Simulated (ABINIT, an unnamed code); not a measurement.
# Ag (Silver): electron-phonon coupling

Wanted: the coupling constant λ of Ag (Silver) at ambient pressure.

Main program and level: ABINIT 10.8.3; DFT PBE, scalar-relativistic, plane waves, PseudoDojo norm-conserving pseudopotentials.

### 1. The starting structure

It takes space group Fm-3m (No. 225, cubic). Conventional cell: a = 4.085 Å, b = 4.085 Å, c = 4.085 Å, α = 90.00°, β = 90.00°, γ = 90.00°. Ag has 12 Ag at 2.89 Å nearest.

### 2. A probe with smearing

A first run with smearing and empty bands tells whether the crystal has a gap, which decides between fixed occupations and smearing later on.

File probe.abi:

```
# ground state
tolvrs 1.0d-08
prtden 1
prtwf 1

# basis, mesh and filling
ecut 37.0
ngkpt 8 8 8
nshiftk 1
shiftk 0.0 0.0 0.0
istwfk *1
occopt 7
tsmear 0.005
nband 16
nstep 100
diemac 9.0
prtebands 0
prtgsr 0

# cell and atoms
acell 5.459200992 5.459200992 5.459200992
rprim 
    0.0 0.7071067812 0.7071067812
    0.7071067812 0.0 0.7071067812
    0.7071067812 0.7071067812 0.0
ntypat 1
znucl 47
natom 1
typat 1
xred 
    0.0 0.0 0.0
pp_dirpath "./pseudo"
pseudos "Ag.upf"
```

On the command line:

```sh
OMP_NUM_THREADS=1 mpirun -n 8 abinit probe.abi > probe.log
```

Numbers of over 12 decimals in the logs are rounded to 6 here.

probe.abo, the main output file:

```text
[banners, grids, parts of the stress and lines that vanish by symmetry left out]
- input  file    -> probe.abi
- output file    -> probe.abo
- root for input  files -> probei
[...]
Symmetries : space group Fm -3 m (#225); Bravais cF (face-center cubic)
[...]
mpw =        1254          nfft =       27000          nkpt =          29
[...]
== DATASET  1 ==================================================================
[...]
cutoff_energies: {ecut:  37.0, pawecutdg:  -1.0, }
[...]
ETOT  1  -154.96777303297    -1.550E+02 1.262E-01 5.361E+01
 ETOT  2  -154.99262485565    -2.485E-02 4.772E-03 7.506E+01
 ETOT  3  -155.01717048841    -2.455E-02 9.693E-04 1.740E-02
 ETOT  4  -155.01717709229    -6.604E-06 1.474E-03 4.883E-04
 ETOT  5  -155.01717718850    -9.621E-08 4.415E-04 1.386E-05
 ETOT  6  -155.01717719174    -3.242E-09 3.645E-04 1.417E-07
 ETOT  7  -155.01717719177    -2.734E-11 1.765E-04 1.123E-09
 At SCF step    7       vres2   =  1.12E-09 < tolvrs=  1.00E-08 =>converged.
[...]
sigma(1 1)= -1.14510449E-04  sigma(3 2)=  0.00000000E+00
  sigma(2 2)= -1.14510449E-04  sigma(3 1)=  0.00000000E+00
  sigma(3 3)= -1.14510449E-04  sigma(2 1)=  0.00000000E+00
[...]
convergence: {deltae: -2.734E-11, res2:  1.123E-09, residm:  1.765E-04, diffor: null, }
etotal    :  -1.55017177E+02
[...]
sigma(1 1)= -1.14510449E-04  sigma(3 2)=  0.00000000E+00
  sigma(2 2)= -1.14510449E-04  sigma(3 1)=  0.00000000E+00
  sigma(3 3)= -1.14510449E-04  sigma(2 1)=  0.00000000E+00
[...]
- sigma(1 1)= -3.36901371E+00  sigma(3 2)=  0.00000000E+00
- sigma(2 2)= -3.36901371E+00  sigma(3 1)=  0.00000000E+00
- sigma(3 3)= -3.36901371E+00  sigma(2 1)=  0.00000000E+00
[...]
fcart     -0.0000000000E+00 -0.0000000000E+00 -0.0000000000E+00
           strten     -1.1451044867E-04 -1.1451044867E-04 -1.1451044867E-04
================================================================================

[key lines of the parts left out:]
pressure_GPa:   3.3690E+00
```

Run time: 3.6 s. Hardware: 8 MPI ranks of INTEL XEON PLATINUM 8581C at 2.10GHz (Emerald Rapids), shared host.

Read from the output:

```yaml
volume_per_atom: 17.05 Å³
pressure: 3.369 GPa
gap_on_the_k_mesh: 0 eV
```

No gap opens on this mesh, so smearing is kept; the printed pressure holds the stress of the finite basis too.

### 3. Relaxing the cell and atoms

The harmonic expansion needs vanishing forces, and a free crystal bears no stress, so cell and atoms are brought to rest. Stress is more sensitive to the basis than forces are: the last 3 Ha under the cutoff are smoothed with ecutsm, and the cutoff is raised above that of the later runs.

File relax.abi:

```
# relaxation
ionmov 2
optcell 2
dilatmx 1.08
ntime 40
tolmxf 1.0d-05
tolvrs 1.0d-14
prtwf 0
prtden 0
chksymtnons 0

# basis, mesh and filling
ecut 46.0
ecutsm 3.0
ngkpt 12 12 12
nshiftk 1
shiftk 0.0 0.0 0.0
istwfk *1
occopt 7
tsmear 0.01
nband 16
nstep 100
diemac 1000000.0
prtebands 0
prtgsr 0

# cell and atoms
acell 5.459200992 5.459200992 5.459200992
rprim 
    0.0 0.7071067812 0.7071067812
    0.7071067812 0.0 0.7071067812
    0.7071067812 0.7071067812 0.0
ntypat 1
znucl 47
natom 1
typat 1
xred 
    0.0 0.0 0.0
pp_dirpath "./pseudo"
pseudos "Ag.upf"
```

On the command line:

```sh
OMP_NUM_THREADS=1 mpirun -n 8 abinit relax.abi > relax.log
```

relax.abo, the main output file:

```text
[banners, grids, parts of the stress and lines that vanish by symmetry left out]
- input  file    -> relax.abi
- output file    -> relax.abo
- root for input  files -> relaxi
[...]
Symmetries : space group Fm -3 m (#225); Bravais cF (face-center cubic)
[...]
mpw =        2200          nfft =       64000          nkpt =          72
[...]
== DATASET  1 ==================================================================
[...]
cutoff_energies: {ecut:  46.0, pawecutdg:  -1.0, }
[...]
ETOT  1  -154.96331585642    -1.550E+02 1.369E-01 1.220E+02
 ETOT  2  -154.99918218704    -3.587E-02 4.004E-03 1.412E+02
 ETOT  3  -155.01874899398    -1.957E-02 3.049E-03 2.630E-02
 ETOT  4  -155.01875427217    -5.278E-06 3.475E-03 8.752E-04
 ETOT  5  -155.01875432530    -5.312E-08 1.398E-03 1.601E-05
[...]
At SCF step   10       vres2   =  4.73E-16 < tolvrs=  1.00E-14 =>converged.
[...]
sigma(1 1)= -1.64234968E-04  sigma(3 2)=  0.00000000E+00
  sigma(2 2)= -1.64234968E-04  sigma(3 1)=  0.00000000E+00
  sigma(3 3)= -1.64234968E-04  sigma(2 1)=  0.00000000E+00
[...]
convergence: {deltae:  5.741E-12, res2:  4.732E-16, residm:  1.083E-04, diffor: null, }
etotal    :  -1.55018754E+02
[...]
ETOT  1  -155.00605471853    -1.550E+02 4.148E-05 1.047E+02
[...]
At SCF step   10       vres2   =  1.10E-15 < tolvrs=  1.00E-14 =>converged.
[...]
sigma(1 1)= -1.07638121E-04  sigma(3 2)=  0.00000000E+00
  sigma(2 2)= -1.07638121E-04  sigma(3 1)=  0.00000000E+00
  sigma(3 3)= -1.07638121E-04  sigma(2 1)=  0.00000000E+00
[...]
convergence: {deltae:  1.609E-11, res2:  1.096E-15, residm:  5.427E-06, diffor: null, }
etotal    :  -1.55018986E+02
[...]
ETOT  1  -154.96253717517    -1.550E+02 1.894E-05 4.448E+02
[...]
At SCF step   11       vres2   =  7.76E-18 < tolvrs=  1.00E-14 =>converged.
[...]
sigma(1 1)= -8.78082615E-06  sigma(3 2)=  0.00000000E+00
  sigma(2 2)= -8.78082615E-06  sigma(3 1)=  0.00000000E+00
  sigma(3 3)= -8.78082615E-06  sigma(2 1)=  0.00000000E+00
[...]
convergence: {deltae: -5.116E-12, res2:  7.755E-18, residm:  1.020E-06, diffor: null, }
etotal    :  -1.55019181E+02
[...]
ETOT  1  -155.01876738076    -1.550E+02 1.580E-06 3.345E+00
[...]
At SCF step    9       vres2   =  2.24E-16 < tolvrs=  1.00E-14 =>converged.
[...]
sigma(1 1)= -5.53211447E-07  sigma(3 2)=  0.00000000E+00
  sigma(2 2)= -5.53211447E-07  sigma(3 1)=  0.00000000E+00
  sigma(3 3)= -5.53211447E-07  sigma(2 1)=  0.00000000E+00
[...]
convergence: {deltae:  3.382E-12, res2:  2.244E-16, residm:  1.043E-06, diffor: null, }
etotal    :  -1.55019182E+02
[...]
ETOT  1  -155.01918059068    -1.550E+02 1.093E-06 1.504E-02
[...]
ETOT  7  -155.01918245033     4.604E-12 2.955E-06 8.690E-14
 ETOT  8  -155.01918245033    -2.672E-12 2.038E-06 2.157E-16
 At SCF step    8       vres2   =  2.16E-16 < tolvrs=  1.00E-14 =>converged.
[...]
sigma(1 1)= -3.19218459E-09  sigma(3 2)=  0.00000000E+00
  sigma(2 2)= -3.19218455E-09  sigma(3 1)=  0.00000000E+00
  sigma(3 3)= -3.19218457E-09  sigma(2 1)=  0.00000000E+00
[...]
convergence: {deltae: -2.672E-12, res2:  2.157E-16, residm:  2.038E-06, diffor: null, }
etotal    :  -1.55019182E+02
[...]
At Broyd/MD step   5, gradients are converged :
[...]
sigma(1 1)= -3.19218459E-09  sigma(3 2)=  0.00000000E+00
  sigma(2 2)= -3.19218455E-09  sigma(3 1)=  0.00000000E+00
  sigma(3 3)= -3.19218457E-09  sigma(2 1)=  0.00000000E+00
[...]
- sigma(1 1)= -9.39173132E-05  sigma(3 2)=  0.00000000E+00
- sigma(2 2)= -9.39173120E-05  sigma(3 1)=  0.00000000E+00
- sigma(3 3)= -9.39173124E-05  sigma(2 1)=  0.00000000E+00
[...]
fcart     -0.0000000000E+00 -0.0000000000E+00 -0.0000000000E+00
           strten     -3.1921845930E-09 -3.1921845514E-09 -3.1921845653E-09
================================================================================

[key lines of the parts left out:]
pressure_GPa:   9.3917E-05
Total energy (etotal) [Ha]= -1.55019182450334E+02
```

Elapsed: 50 s, on 8 MPI ranks.

Step by step:

| step | energy less that of the first step (eV) | largest force (eV/Å) | volume (Å³) |
| --- | --- | --- | --- |
| 1 | 0.0000 | 0.0000 | 17.05 |
| 2 | -0.0063 | 0.0000 | 17.30 |
| 3 | -0.0116 | 0.0000 | 17.81 |
| 4 | -0.0117 | 0.0000 | 17.86 |
| 5 | -0.0117 | 0.0000 | 17.86 |

| conventional cell, symmetrised | before | after | change |
| --- | --- | --- | --- |
| a (Å) | 4.085 | 4.150 | +1.6 % |
| b (Å) | 4.085 | 4.150 | +1.6 % |
| c (Å) | 4.085 | 4.150 | +1.6 % |
| volume (Å³/atom) | 17.05 | 17.86 | +4.8 % |

Final coordinates:

```xyz
1
Lattice="0.0000 2.0748 2.0748 2.0748 0.0000 2.0748 2.0748 2.0748 0.0000" Properties=species:S:1:pos:R:3 pbc="T T T"
Ag    0.0000    0.0000    0.0000
```

Numbers from this step:

| Property | Result |
| --- | --- |
| volume per atom | 17.86 Å³ |
| pressure | 9.39e-5 GPa |

The volume changes by +4.8 % in this run and stands +4.8 % from the first cell.

### 4. Ground state

First-order wavefunctions inherit every error of the ground state, hence the very tight tolvrs. Smearing stays on, as the first look found no gap above 0.3 eV.

File gs.abi:

```
# ground state
tolvrs 1.0d-16
prtden 1
prtwf 1

# basis, mesh and filling
ecut 37.0
ngkpt 12 12 12
nshiftk 1
shiftk 0.0 0.0 0.0
istwfk *1
occopt 7
tsmear 0.01
nband 16
nstep 100
diemac 1000000.0
prtebands 0
prtgsr 0

# cell and atoms
acell 5.544751474 5.544751474 5.544751474
rprim 
    0.0 0.7071067812 0.7071067812
    0.7071067812 0.0 0.7071067812
    0.7071067812 0.7071067812 0.0
ntypat 1
znucl 47
natom 1
typat 1
xred 
    0.0 0.0 0.0
pp_dirpath "./pseudo"
pseudos "Ag.upf"
```

On the command line:

```sh
OMP_NUM_THREADS=1 mpirun -n 8 abinit gs.abi > gs.log
```

gs.abo, the main output file:

```text
[banners, grids, parts of the stress and lines that vanish by symmetry left out]
- input  file    -> gs.abi
- output file    -> gs.abo
- root for input  files -> gsi
[...]
Symmetries : space group Fm -3 m (#225); Bravais cF (face-center cubic)
[...]
mpw =        1316          nfft =       32768          nkpt =          72
[...]
== DATASET  1 ==================================================================
[...]
cutoff_energies: {ecut:  37.0, pawecutdg:  -1.0, }
[...]
ETOT  1  -154.96738844709    -1.550E+02 1.005E-01 5.833E+01
 ETOT  2  -154.99950931416    -3.212E-02 3.546E-03 6.847E+01
 ETOT  3  -155.01865742560    -1.915E-02 1.705E-03 1.340E-02
 ETOT  4  -155.01866172681    -4.301E-06 9.738E-04 4.681E-04
 ETOT  5  -155.01866177381    -4.699E-08 5.915E-04 8.486E-06
[...]
ETOT 10  -155.01866177447     6.764E-12 6.540E-05 6.975E-16
 ETOT 11  -155.01866177447    -7.674E-13 1.597E-05 8.290E-20
 At SCF step   11       vres2   =  8.29E-20 < tolvrs=  1.00E-16 =>converged.
[...]
sigma(1 1)=  6.17986422E-05  sigma(3 2)=  0.00000000E+00
  sigma(2 2)=  6.17986422E-05  sigma(3 1)=  0.00000000E+00
  sigma(3 3)=  6.17986422E-05  sigma(2 1)=  0.00000000E+00
[...]
convergence: {deltae: -7.674E-13, res2:  8.290E-20, residm:  1.597E-05, diffor: null, }
etotal    :  -1.55018662E+02
[...]
sigma(1 1)=  6.17986422E-05  sigma(3 2)=  0.00000000E+00
  sigma(2 2)=  6.17986422E-05  sigma(3 1)=  0.00000000E+00
  sigma(3 3)=  6.17986422E-05  sigma(2 1)=  0.00000000E+00
[...]
- sigma(1 1)=  1.81817882E+00  sigma(3 2)=  0.00000000E+00
- sigma(2 2)=  1.81817882E+00  sigma(3 1)=  0.00000000E+00
- sigma(3 3)=  1.81817882E+00  sigma(2 1)=  0.00000000E+00
[...]
fcart     -0.0000000000E+00 -0.0000000000E+00 -0.0000000000E+00
           strten      6.1798642155E-05  6.1798642155E-05  6.1798642155E-05
================================================================================

[key lines of the parts left out:]
pressure_GPa:  -1.8182E+00
```

Wall time 6.8 s (8 MPI ranks); 53 s of CPU time.

This step gave:

```
pressure : -1.818 GPa
```

The cell stands at -1.8 GPa: the relaxation ran with a smoothed and higher cutoff, and the difference is a stress of the finite basis.

(Continued in part 2 of 7.)

[Host names and launcher messages were left out of these logs when they were recorded.]

[Logs are printed without paths, hosts, clocks, repeated set-up lines and the standing remarks that a program may print on its own settings, such as how far it seeks lower states.]

[Hosts, paths, dates, database ids (printed as entryN), source tags and the programs' standing remarks are cut or masked in the printed files.]
